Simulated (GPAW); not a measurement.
## Core-hole calculation of the Ni K edge in NiSn (P6_3/mmc)

Aim: the near-edge shape at the Ni K edge of NiSn (P6_3/mmc), and what the core hole does to it.

Method: X-ray absorption from dipole matrix elements to empty bands, plane-wave PAW revPBE, in GPAW 26.7.0.

### 1. Set-up

Symmetry: P6_3/mmc, No. 194, hexagonal system. Conventional cell: a = 4.048 Å, b = 4.048 Å, c = 5.123 Å, α = 90.00°, β = 90.00°, γ = 120.00°. Nearest to Sn lie 6 Ni at 2.67 Å. Nearest to Ni lie 2 Ni at 2.56 Å and 6 Sn at 2.67 Å. Farther neighbours are not listed.

Structure file:

```cif
data_structure
_symmetry_space_group_name_H-M 'P 1'
_symmetry_Int_Tables_number 1
_cell_length_a 4.0480
_cell_length_b 4.0480
_cell_length_c 5.1230
_cell_angle_alpha 90.000
_cell_angle_beta 90.000
_cell_angle_gamma 120.000
_cell_volume 72.70
loop_
_atom_site_label
_atom_site_type_symbol
_atom_site_fract_x
_atom_site_fract_y
_atom_site_fract_z
_atom_site_occupancy
Sn1 Sn 0.66667 0.33333 0.75000 1
Sn2 Sn 0.33333 0.66667 0.25000 1
Ni3 Ni 0.00000 0.00000 0.50000 1
Ni4 Ni 0.00000 0.00000 0.00000 1
```

### 2. Ground state of the crystal

The ground state comes first: it tells whether the system has a gap, which decides how the excited electron is treated.

File scf.py:

```python
import numpy as np
from ase import Atoms
from ase.parallel import parprint, paropen
from gpaw import GPAW, PW, FermiDirac, Mixer, MixerDif, setup_paths
from gpaw.test import gen
setup_paths.insert(0, '.')
gen('Ni', name='nch1s', xcname='revPBE', corehole=(1, 0, 0), write_xml=True)
from gpaw.mpi import world
world.barrier()

atoms = Atoms('Sn2Ni2',
    cell=[[4.048, 0, 0],
     [-2.024, 3.50567083, 0],
     [0, 0, 5.123]],
    scaled_positions=[[0.66666667, 0.33333333, 0.75],
     [0.33333333, 0.66666667, 0.25],
     [0, 0, 0.5],
     [0, 0, 0]],
    magmoms=[0.0, 0.0, 2.0, 2.0],
    pbc=True)
atoms.calc = calc = GPAW(legacy_gpaw=True, mode=PW(430), xc='revPBE', setups={2: 'nch1s'},
    kpts={'size': (7, 7, 5), 'gamma': True}, occupations=FermiDirac(0.05),
    charge=0, mixer=MixerDif(0.05, 8, 50), maxiter=150,
    convergence={'density': 0.0001}, txt='scf.txt')
energy = atoms.get_potential_energy() + calc.get_reference_energy()
ef = calc.get_fermi_level()
out = dict(energy=energy, fermi=ef, forces=atoms.get_forces().tolist(), magmoms=atoms.get_magnetic_moments().tolist())
parprint(f'all-electron energy {energy:.4f} eV, Fermi level {ef:.4f} eV')
ev = np.array([[calc.get_eigenvalues(k, s) for k in range(len(calc.get_ibz_k_points()))] for s in range(calc.get_number_of_spins())])
out['homo'], out['lumo'], out['counts'] = ev[ev < ef].max(), ev[ev > ef].min(), sorted(set((ev < ef).sum((0, 2)).tolist()))
out['filled'] = (ev[:, 0] < ef).sum(1).tolist()
import json
with paropen('out.json', 'w') as f:
    json.dump(out, f)
```

Started as:

```console
> OMP_NUM_THREADS=1 mpirun -n 4 gpaw python scf.py
```

Numbers of over 12 decimals in the logs are rounded to 6 here.

The log of the run:

```text
Input parameters:
  convergence: {density: 0.0001}
  kpts: {gamma: True,
         size: (7, 7, 5)}
  maxiter: 150
  mixer: {backend: pulay,
          beta: 0.05,
          method: difference,
          nmaxold: 8,
          weight: 50}
  mode: {ecut: 430.0,
         name: pw}
  occupations: {fixmagmom: False,
                name: fermi-dirac,
                width: 0.05}
  setups: {2: nch1s}
  xc: revPBE

Initialize ...

[... PAW data sets ...]

Reference energy: -418778.122395  # eV

Spin-polarized calculation.
Initial magnetic moment: 4.000000

[... convergence settings ...]
Symmetries present (total): 4
  [... symmetry matrices ...]

245 k-points: 7 x 7 x 5 Monkhorst-Pack grid
72 k-points in the irreducible part of the Brillouin zone
       k-points in crystal coordinates                weights
   0:     0.00000000    0.00000000    0.00000000          1/245
   1:     0.00000000    0.00000000    0.20000000          2/245
   2:     0.00000000    0.00000000    0.40000000          2/245
   3:     0.00000000    0.14285714   -0.40000000          2/245
   4:     0.00000000    0.14285714   -0.20000000          2/245
   5:     0.00000000    0.14285714    0.00000000          2/245
   6:     0.00000000    0.14285714    0.20000000          2/245
   7:     0.00000000    0.14285714    0.40000000          2/245
   8:     0.00000000    0.28571429   -0.40000000          2/245
   9:     0.00000000    0.28571429   -0.20000000          2/245
          ...
  71:     0.42857143    0.42857143    0.40000000          4/245

Wave functions: Plane wave expansion
  Cutoff energy: 430.000 eV
  Number of coefficients (min, max): 1433, 1484
  Pulay-stress correction: 0.000000 eV/Ang^3 (de/decut=0.000000)
  Using FFTW library
  Wavefunction extrapolation:
    Improved wavefunction reuse through dual PAW basis

Occupation numbers: Fermi-Dirac:
  width: 0.0500  # eV

Eigensolver
   Davidson(niter=2)

Densities:
  Coarse grid: 20*20*25 grid
  Fine grid: 40*40*50 grid
  Total Charge: 0.000000

Density mixing:
  Method: difference
  Backend: pulay
  Linear mixing parameter: 0.05
  old densities: 8
  Width of damping distribution: 1.1
  Damping of long wavelength oscillations: 50

[... Hamiltonian set-up ...]
Number of atoms: 4
Number of atomic orbitals: 42
Number of bands in calculation: 42
Number of valence electrons: 60
Bands to converge: occupied

... initialized

Initializing position-dependent things.

Density initialized from atomic densities
Creating initial wave functions:
  42 bands from LCAO basis set

             Sn

       NiSn

       Ni

Atomic positions and initial magnetic moments

Positions:
   0 Sn     2.024000    1.168557    3.842250    ( 0.0000,  0.0000,  0.0000)
   1 Sn    -0.000000    2.337114    1.280750    ( 0.0000,  0.0000,  0.0000)
   2 Ni     0.000000    0.000000    2.561500    ( 0.0000,  0.0000,  2.0000)
   3 Ni     0.000000    0.000000    0.000000    ( 0.0000,  0.0000,  2.0000)

Unit cell:
           periodic     x           y           z      points  spacing
  1. axis:    yes    4.048000    0.000000    0.000000    20     0.1753
  2. axis:    yes   -2.024000    3.505671    0.000000    20     0.1753
  3. axis:    yes    0.000000    0.000000    5.123000    25     0.2049

  Lengths:   4.048000   4.048000   5.123000
  Angles:   90.000000  90.000000 120.000000

Effective grid spacing dv^(1/3) = 0.1937

iter:   1   -23.375093                   +4.0055
iter:   2   -23.135855   -0.85  -1.44    +1.5785
iter:   3   -22.391705   -1.11  -1.52    +0.2932
iter:   4   -24.092924   -1.19  -1.63    +0.2684
iter:   5   -22.541603   -1.09  -1.51    +0.1565
iter:   6   -22.920943   -2.26  -1.78    +0.1175
iter:   7   -22.184495   -1.48  -1.66    +0.0381
iter:   8   -22.078794   -3.21  -2.13    +0.0414
iter:   9   -22.096775   -4.08  -2.69    +0.0295
iter:  10   -22.071607c  -3.47  -2.44    +0.0124
iter:  11   -22.071208c  -4.25  -3.13    +0.0084
iter:  12   -22.071152c  -6.05  -3.83    +0.0012
iter:  13   -22.071106c  -5.43  -3.73    +0.0006
iter:  14   -22.071074c  -6.63  -4.41c   +0.0002
iter:  15   -22.071078c  -6.97  -4.76c   +0.0001
iter:  16   -22.071072c  -7.50c -4.44c   +0.0000

Converged after 16 iterations.

Dipole moment: (0.000000, -0.000000, -0.000000) |e|*Ang

Total magnetic moment: (0.000000, 0.000000, 0.000028)
Local magnetic moments:
   0 Sn ( 0.000000,  0.000000,  0.000000)
   1 Sn ( 0.000000,  0.000000,  0.000000)
   2 Ni ( 0.000000,  0.000000,  0.000014)
   3 Ni ( 0.000000,  0.000000,  0.000014)

Energy contributions relative to reference atoms: (reference = -418778.122395)

Kinetic:        +22.640203
Potential:      -17.383061
External:        +0.000000
XC:             -27.636888
Entropy (-ST):   -0.025693
Local:           +0.321520
SIC:             +0.000000
--------------------------
Free energy:    -22.083919
Extrapolated:   -22.071072

Spin contamination: 0.000004 electrons
Showing only first 2 kpts
                      Up                     Down
 Kpt  Band  Eigenvalues  Occupancy  Eigenvalues  Occupancy
  0    28      8.28013    0.00008      8.28015    0.00008
  0    29      9.88439    0.00000      9.88439    0.00000
  0    30      9.88440    0.00000      9.88439    0.00000
  0    31     11.54493    0.00000     11.54494    0.00000

  1    28      8.35692    0.00002      8.35694    0.00002
  1    29     10.23198    0.00000     10.23198    0.00000
  1    30     10.23199    0.00000     10.23199    0.00000
  1    31     11.56175    0.00000     11.56176    0.00000

Fermi level: 7.80596

No gap
No difference between direct/indirect transitions

Forces in eV/Ang:
  0 Sn    0.00000   -0.00001    0.00009
  1 Sn    0.00000    0.00001   -0.00009
  2 Ni    0.00000    0.00000    0.00000
  3 Ni    0.00000    0.00000    0.00000
Scalar-relativistic atomic revPBE calculation for Ni (Nickel, Z=28)
Core hole in 1s state (1s occupation: 2.0)
600 radial gridpoints.
|------------------------------------------------|
|------------------------------------------------|
[... the atom generator's iteration count ...]

Energy contributions:
-------------------------
Kinetic:    +1541.083703
XC:           -63.372187
Potential:  -2998.103617
-------------------------
Total:      -1520.392101

state      eigenvalue         ekin         rmax
-----------------------------------------------
1s^2.0 :  -301.687276   390.304979        0.035
2s^2.0 :   -36.075107    72.731209        0.205
2p^6.0 :   -31.039325    70.831640        0.165
3s^2.0 :    -4.081684    15.937883        0.639
3p^6.0 :    -2.623325    13.975698        0.647
3d^8.0 :    -0.323944     8.967836        0.631
4s^2.0 :    -0.204682     1.274424        2.244
4p^0.0 :    -0.044027     0.492475        3.190
-----------------------------------------------
(units: Bohr and Hartree)

Generating PAW setup
Kinetic energy of the core from tauc = 1395.567475586578
Cutoffs:
rc(s)=2.200
rc(p)=2.280
rc(d)=2.150
rc(vbar)=2.220
rc(comp)=2.180
rc(nct)=2.280

Kinetic energy of the core states: 1382.937979
Charge: 0.0
Core electrons: 12.0
Valence electrons: 16.0
Pseudo-core charge: 0.041939
Shape function alpha=2.104
Pseudo-electron charge 4.252966
state    eigenvalue         norm
--------------------------------
4s(2) :    -0.204682     1.057215
*s    :     0.795318
3p(6) :    -2.623325     0.051167
4p(0) :    -0.044027     1.003228
3d(8) :    -0.323944     0.223699
*d    :     0.676056
--------------------------------

Diagonalizing with gridspacing h=0.050

state   all-electron     PAW
-------------------------------
4s:      -0.204682    -0.204918
3p:      -2.623325    -2.624057
3d:      -0.323944    -0.324698
*f:                    0.068491
-------------------------------
all-electron energy -418800.1935 eV, Fermi level 7.8060 eV
```

Elapsed: 39 s, on 4 MPI ranks of Arm Neoverse V2, shared host; peak memory 0.29 GiB.

The mesh shows no gap, so the system is treated as a metal and the core electron is put at the Fermi level (neutral cell).

### 3. Spectrum without a core hole, Ni atom 3

Without a hole the spectrum is the empty density of states of the right symmetry on the absorber, weighted by matrix elements. It needs only the small cell and serves as the baseline. The data set with a hole of occupation 0 only carries the core orbital.

The absorber has 2 Ni at 2.56 Å and 6 Sn at 2.67 Å (distorted cubic, site symmetry -3m).

File xas.py:

```python
import numpy as np
from ase import Atoms
from ase.parallel import parprint, paropen
from gpaw import GPAW, PW, FermiDirac, Mixer, MixerDif, setup_paths
from gpaw.test import gen
setup_paths.insert(0, '.')
gen('Ni', name='nch1s', xcname='revPBE', corehole=(1, 0, 0), write_xml=True)
from gpaw.mpi import world
world.barrier()

atoms = Atoms('Sn2Ni2',
    cell=[[4.048, 0, 0],
     [-2.024, 3.50567083, 0],
     [0, 0, 5.123]],
    scaled_positions=[[0.66666667, 0.33333333, 0.75],
     [0.33333333, 0.66666667, 0.25],
     [0, 0, 0.5],
     [0, 0, 0]],
    magmoms=[0.0, 0.0, 2.0, 2.0],
    pbc=True)
atoms.calc = calc = GPAW(legacy_gpaw=True, mode=PW(430), xc='revPBE', setups={2: 'nch1s'},
    kpts={'size': (10, 10, 7), 'gamma': True}, occupations=FermiDirac(0.1),
    charge=0, mixer=MixerDif(0.05, 8, 50), maxiter=150,
    convergence={'density': 0.0001}, txt='scf.txt')
energy = atoms.get_potential_energy() + calc.get_reference_energy()
ef = calc.get_fermi_level()
out = dict(energy=energy, fermi=ef, forces=atoms.get_forces().tolist(), magmoms=atoms.get_magnetic_moments().tolist())
parprint(f'all-electron energy {energy:.4f} eV, Fermi level {ef:.4f} eV')
ev = np.array([[calc.get_eigenvalues(k, s) for k in range(len(calc.get_ibz_k_points()))] for s in range(calc.get_number_of_spins())])
out['homo'], out['lumo'], out['counts'] = ev[ev < ef].max(), ev[ev > ef].min(), sorted(set((ev < ef).sum((0, 2)).tolist()))
out['filled'] = (ev[:, 0] < ef).sum(1).tolist()

from ase.units import Ha
from gpaw.xas import dipole_matrix_elements
nb = int(calc.get_number_of_electrons() / 2) + 56
top, nb = nb, nb + 8 + nb // 12
nscf = calc.fixed_density(kpts={'size': (5, 5, 4), 'gamma': True}, nbands=nb,
    convergence={'bands': top, 'eigenstates': 1e-5}, maxiter=60, txt='nscf.txt')
cell = atoms.cell.array
ops = [cell.T @ U.T @ np.linalg.inv(cell.T) for U in nscf.wfs.kd.symmetry.op_scc]
E = np.arange(-25, 34, 0.1)
fwhm = np.interp(E, [4, 25], [1.44, 3.5])
Y, X, zero, highest = 0, 0, 1e9, 1e9
for spin in range(nscf.get_number_of_spins()):
    wfs = nscf.wfs
    A = dipole_matrix_elements(wfs.setups[2])
    eps = np.zeros((wfs.kd.nibzkpts, nb))
    d = np.zeros((3, A.shape[1], wfs.kd.nibzkpts, nb), complex)
    for kpt in wfs.kpt_u:
        if kpt.s == spin and 2 in kpt.P_ani:
            eps[kpt.k] = kpt.eps_n * Ha
            d[:, :, kpt.k] = (kpt.weight * wfs.nspins / 2) ** 0.5 * np.inner(A, kpt.P_ani[2])
    world.sum(eps)
    world.sum(d)
    T = np.einsum('amkn,bmkn->abkn', d, d.conj()).real
    T = sum(np.einsum('ai,ijkn,bj->abkn', R, T, R) for R in ops) / len(ops)
    empty = eps > ef
    zero, highest = min(zero, eps[empty].min()), min(highest, eps[:, top - 1].min())
    lines = [(eps, T, empty)] if spin == 0 else lines + [(eps, T, empty)]
for eps, T, empty in lines:
    f = np.einsum('aakn->akn', T).reshape(3, -1)
    x = eps.ravel() - zero
    w = np.interp(x, E, fwhm) / 2.35482
    g = np.exp(-0.5 * ((E[:, None] - x) / w) ** 2) / (w * (2 * np.pi) ** 0.5)
    Y = Y + (f * empty.ravel()) @ g.T
    X = X + (f * ~empty.ravel()) @ g.T
out.update(E=E.round(2).tolist(), xas=Y.tolist(), xes=X.tolist(), zero=zero, valid=highest - zero, nk=len(eps), nb=nb)
for i in range(0, len(E), 10):
    parprint(f'{E[i]:7.2f}', *(f'{v:10.3e}' for v in Y[:, i]))
import json
with paropen('out.json', 'w') as f:
    json.dump(out, f)
```

Started as:

```console
> OMP_NUM_THREADS=1 mpirun -n 4 gpaw python xas.py
```

The log of the run:

```text
Input parameters:
  convergence: {density: 0.0001}
  kpts: {gamma: True,
         size: (10, 10, 7)}
  maxiter: 150
  mixer: {backend: pulay,
          beta: 0.05,
          method: difference,
          nmaxold: 8,
          weight: 50}
  mode: {ecut: 430.0,
         name: pw}
  occupations: {fixmagmom: False,
                name: fermi-dirac,
                width: 0.1}
  setups: {2: nch1s}
  xc: revPBE

[...]
4s:      -0.204682    -0.204918
3p:      -2.623325    -2.624057
3d:      -0.323944    -0.324698
*f:                    0.068491
-------------------------------
all-electron energy -418800.2063 eV, Fermi level 7.8040 eV
 -25.00 1.651e-254 1.651e-254 8.903e-255
 -24.00 9.237e-245 9.237e-245 5.155e-245
 -23.00 3.300e-235 3.300e-235 1.930e-235
 -22.00 7.537e-226 7.538e-226 4.686e-226
[...]
32.00  3.472e-07  3.472e-07  3.328e-07
  33.00  3.717e-07  3.717e-07  3.206e-07
[key lines of the parts left out:]
Converged after 14 iterations.
Dipole moment: (0.000000, -0.000000, -0.000000) |e|*Ang
Free energy:    -22.120844
Fermi level: 7.80404
```

It took 1.9 min on 4 MPI ranks; peak memory 0.47 GiB; 7.6 min of CPU time.

The Ni K spectrum, Ni atom 3, no core hole (energy from the lowest empty level; intensity scaled to a mean of 1 over the first 20 eV; polarised curves are means over the symmetry-equivalent atoms):

```tsv
E (eV)	isotropic	ε ⊥ c	ε ∥ c
-2.0	0.00	0.00	0.00
-1.5	0.01	0.01	0.00
-1.0	0.04	0.05	0.01
-0.5	0.14	0.18	0.05
0.0	0.31	0.40	0.13
0.5	0.47	0.60	0.22
1.0	0.53	0.69	0.22
1.5	0.50	0.65	0.19
2.0	0.46	0.58	0.22
2.5	0.49	0.57	0.33
3.0	0.53	0.57	0.44
3.5	0.50	0.52	0.44
4.0	0.42	0.44	0.39
4.5	0.37	0.38	0.35
5.0	0.37	0.37	0.35
5.5	0.43	0.44	0.42
6.0	0.57	0.58	0.55
6.5	0.77	0.79	0.72
7.0	0.98	1.04	0.86
7.5	1.19	1.28	1.01
8.0	1.32	1.39	1.20
8.5	1.39	1.37	1.42
9.0	1.41	1.33	1.59
9.5	1.41	1.31	1.62
10.0	1.38	1.33	1.49
10.5	1.36	1.37	1.32
11.0	1.32	1.38	1.22
11.5	1.25	1.31	1.14
12.0	1.14	1.19	1.06
12.5	1.05	1.07	0.99
13.0	1.01	1.03	0.98
13.5	1.05	1.04	1.05
14.0	1.12	1.11	1.16
14.5	1.21	1.20	1.24
15.0	1.28	1.30	1.26
15.5	1.34	1.39	1.23
16.0	1.38	1.48	1.18
16.5	1.42	1.54	1.16
17.0	1.45	1.58	1.18
17.5	1.45	1.57	1.20
18.0	1.40	1.49	1.22
18.5	1.30	1.34	1.22
19.0	1.18	1.16	1.21
19.5	1.06	0.98	1.22
20.0	0.99	0.86	1.24
20.5	0.96	0.81	1.26
21.0	0.97	0.81	1.27
21.5	0.99	0.84	1.27
22.0	0.99	0.87	1.24
22.5	0.97	0.86	1.19
23.0	0.93	0.83	1.13
23.5	0.87	0.78	1.06
24.0	0.82	0.74	1.00
24.5	0.79	0.72	0.94
25.0	0.79	0.73	0.91
25.5	0.81	0.77	0.89
26.0	0.85	0.83	0.90
26.5	0.91	0.90	0.91
27.0	0.96	0.98	0.93
27.5	1.01	1.04	0.94
28.0	1.04	1.08	0.95
28.5	1.05	1.09	0.96
29.0	1.04	1.08	0.98
29.5	1.03	1.05	1.01
30.0	1.02	1.02	1.03
30.5	1.02	1.00	1.04
31.0	1.02	1.01	1.04
31.5	1.02	1.02	1.03
32.0	1.03	1.05	1.00
```

Main maxima below 30 eV (height): 1.0 eV (0.53), 3.0 eV (0.53), 9.2 eV (1.42), 17.3 eV (1.45), 21.9 eV (0.99) and 28.6 eV (1.05). A K edge sees empty p states, which here mix into the lowest empty bands, so that weight starts at the zero.

The same matrix elements for filled bands give the Ni K emission of Ni atom 3 (ground-state approximation; energy from the lowest empty level, largest value 1):

```tsv
E (eV)	emission
-24.00	0.00
-23.25	0.00
-22.50	0.00
-21.75	0.02
-21.00	0.04
-20.25	0.01
-19.50	0.00
-18.75	0.00
-18.00	0.00
-17.25	0.00
-16.50	0.00
-15.75	0.00
-15.00	0.00
-14.25	0.00
-13.50	0.00
-12.75	0.00
-12.00	0.00
-11.25	0.00
-10.50	0.02
-9.75	0.05
-9.00	0.13
-8.25	0.21
-7.50	0.31
-6.75	0.26
-6.00	0.13
-5.25	0.16
-4.50	0.30
-3.75	0.46
-3.00	0.62
-2.25	0.87
-1.50	0.99
-0.75	0.76
0.00	0.36
0.75	0.07
1.50	0.00
2.25	0.00
3.00	0.00
```

Emission maxima: -7.4 eV (0.31) and -1.6 eV (1.00).

### 4. Supercell without a hole, the energy reference

The photon energy needs a difference of total energies, so the cell and mesh of the coming hole run are first run without a hole.

scf.py, as its differences from that of step 2:

```diff
@@ -10,14 +10,22 @@
 
-atoms = Atoms('Sn2Ni2',
-    cell=[[4.048, 0, 0],
-     [-2.024, 3.50567083, 0],
-     [0, 0, 5.123]],
-    scaled_positions=[[0.66666667, 0.33333333, 0.75],
-     [0.33333333, 0.66666667, 0.25],
-     [0, 0, 0.5],
-     [0, 0, 0]],
-    magmoms=[0.0, 0.0, 2.0, 2.0],
+atoms = Atoms('Sn6Ni6',
+    cell=[[2.024, 3.50567083, -5.123],
+     [2.024, -3.50567083, -5.123],
+     [-4.048, 0, -5.123]],
+    scaled_positions=[[0.08333333, 0.75, 0.41666667],
+     [0.41666667, 0.08333333, 0.75],
+     [0.75, 0.41666667, 0.08333333],
+     [0.25, 0.58333333, 0.91666667],
+     [0.58333333, 0.91666667, 0.25],
+     [0.91666667, 0.25, 0.58333333],
+     [0.83333333, 0.83333333, 0.83333333],
+     [0.16666667, 0.16666667, 0.16666667],
+     [0.5, 0.5, 0.5],
+     [0, 0, 0],
+     [0.33333333, 0.33333333, 0.33333333],
+     [0.66666667, 0.66666667, 0.66666667]],
+    magmoms=[0.0, 0.0, 0.0, 0.0, 0.0, 0.0, 2.0, 2.0, 2.0, 2.0, 2.0, 2.0],
     pbc=True)
-atoms.calc = calc = GPAW(legacy_gpaw=True, mode=PW(430), xc='revPBE', setups={2: 'nch1s'},
-    kpts={'size': (7, 7, 5), 'gamma': True}, occupations=FermiDirac(0.05),
+atoms.calc = calc = GPAW(legacy_gpaw=True, mode=PW(430), xc='revPBE', setups={6: 'nch1s'},
+    kpts={'size': (3, 3, 3), 'gamma': True}, occupations=FermiDirac(0.1),
     charge=0, mixer=MixerDif(0.05, 8, 50), maxiter=150,
```

Started as:

```console
> OMP_NUM_THREADS=1 mpirun -n 4 gpaw python scf.py
```

The log of the run:

```text
Input parameters:
  convergence: {density: 0.0001}
  kpts: {gamma: True,
         size: (3, 3, 3)}
  maxiter: 150
  mixer: {backend: pulay,
          beta: 0.05,
          method: difference,
          nmaxold: 8,
          weight: 50}
  mode: {ecut: 430.0,
         name: pw}
  occupations: {fixmagmom: False,
                name: fermi-dirac,
                width: 0.1}
  setups: {6: nch1s}
  xc: revPBE

[...]
*s    :     0.795318
3p(6) :    -2.623325     0.051167
4p(0) :    -0.044027     1.003228
3d(8) :    -0.323944     0.223699
*d    :     0.676056
--------------------------------

Diagonalizing with gridspacing h=0.050

state   all-electron     PAW
-------------------------------
4s:      -0.204682    -0.204918
3p:      -2.623325    -2.624057
3d:      -0.323944    -0.324698
*f:                    0.068491
-------------------------------
all-electron energy -1256400.5829 eV, Fermi level 7.8597 eV
[key lines of the parts left out:]
Converged after 15 iterations.
Dipole moment: (0.000000, 0.000000, 0.000001) |e|*Ang
Free energy:    -66.327541
Fermi level: 7.85972
```

The job ended after 1.9 min (4 MPI ranks; peak memory 0.56 GiB).

Reference energy: -1256400.583 eV with the cores included.

(Continued in part 2 of 2.)

[Banner, clock and machine lines of the logs are left out without a mark of their own.]

[Logs are printed without paths, hosts, clocks, repeated set-up lines and the standing remarks that a program may print on its own settings, such as how far it seeks lower states.]

[Hosts, paths, dates, database ids (printed as entryN), source tags and the programs' standing remarks are cut or masked in the printed files.]

[Lists of maxima count a maximum above −3 eV only where it reaches 4 % of the highest in the window and stands out from its surroundings by 2 % of it (1.5 % where it reaches 55 %); shoulders and weaker maxima are passed over, and of the rest the first, up to two pre-edge ones and the few strongest are named.]
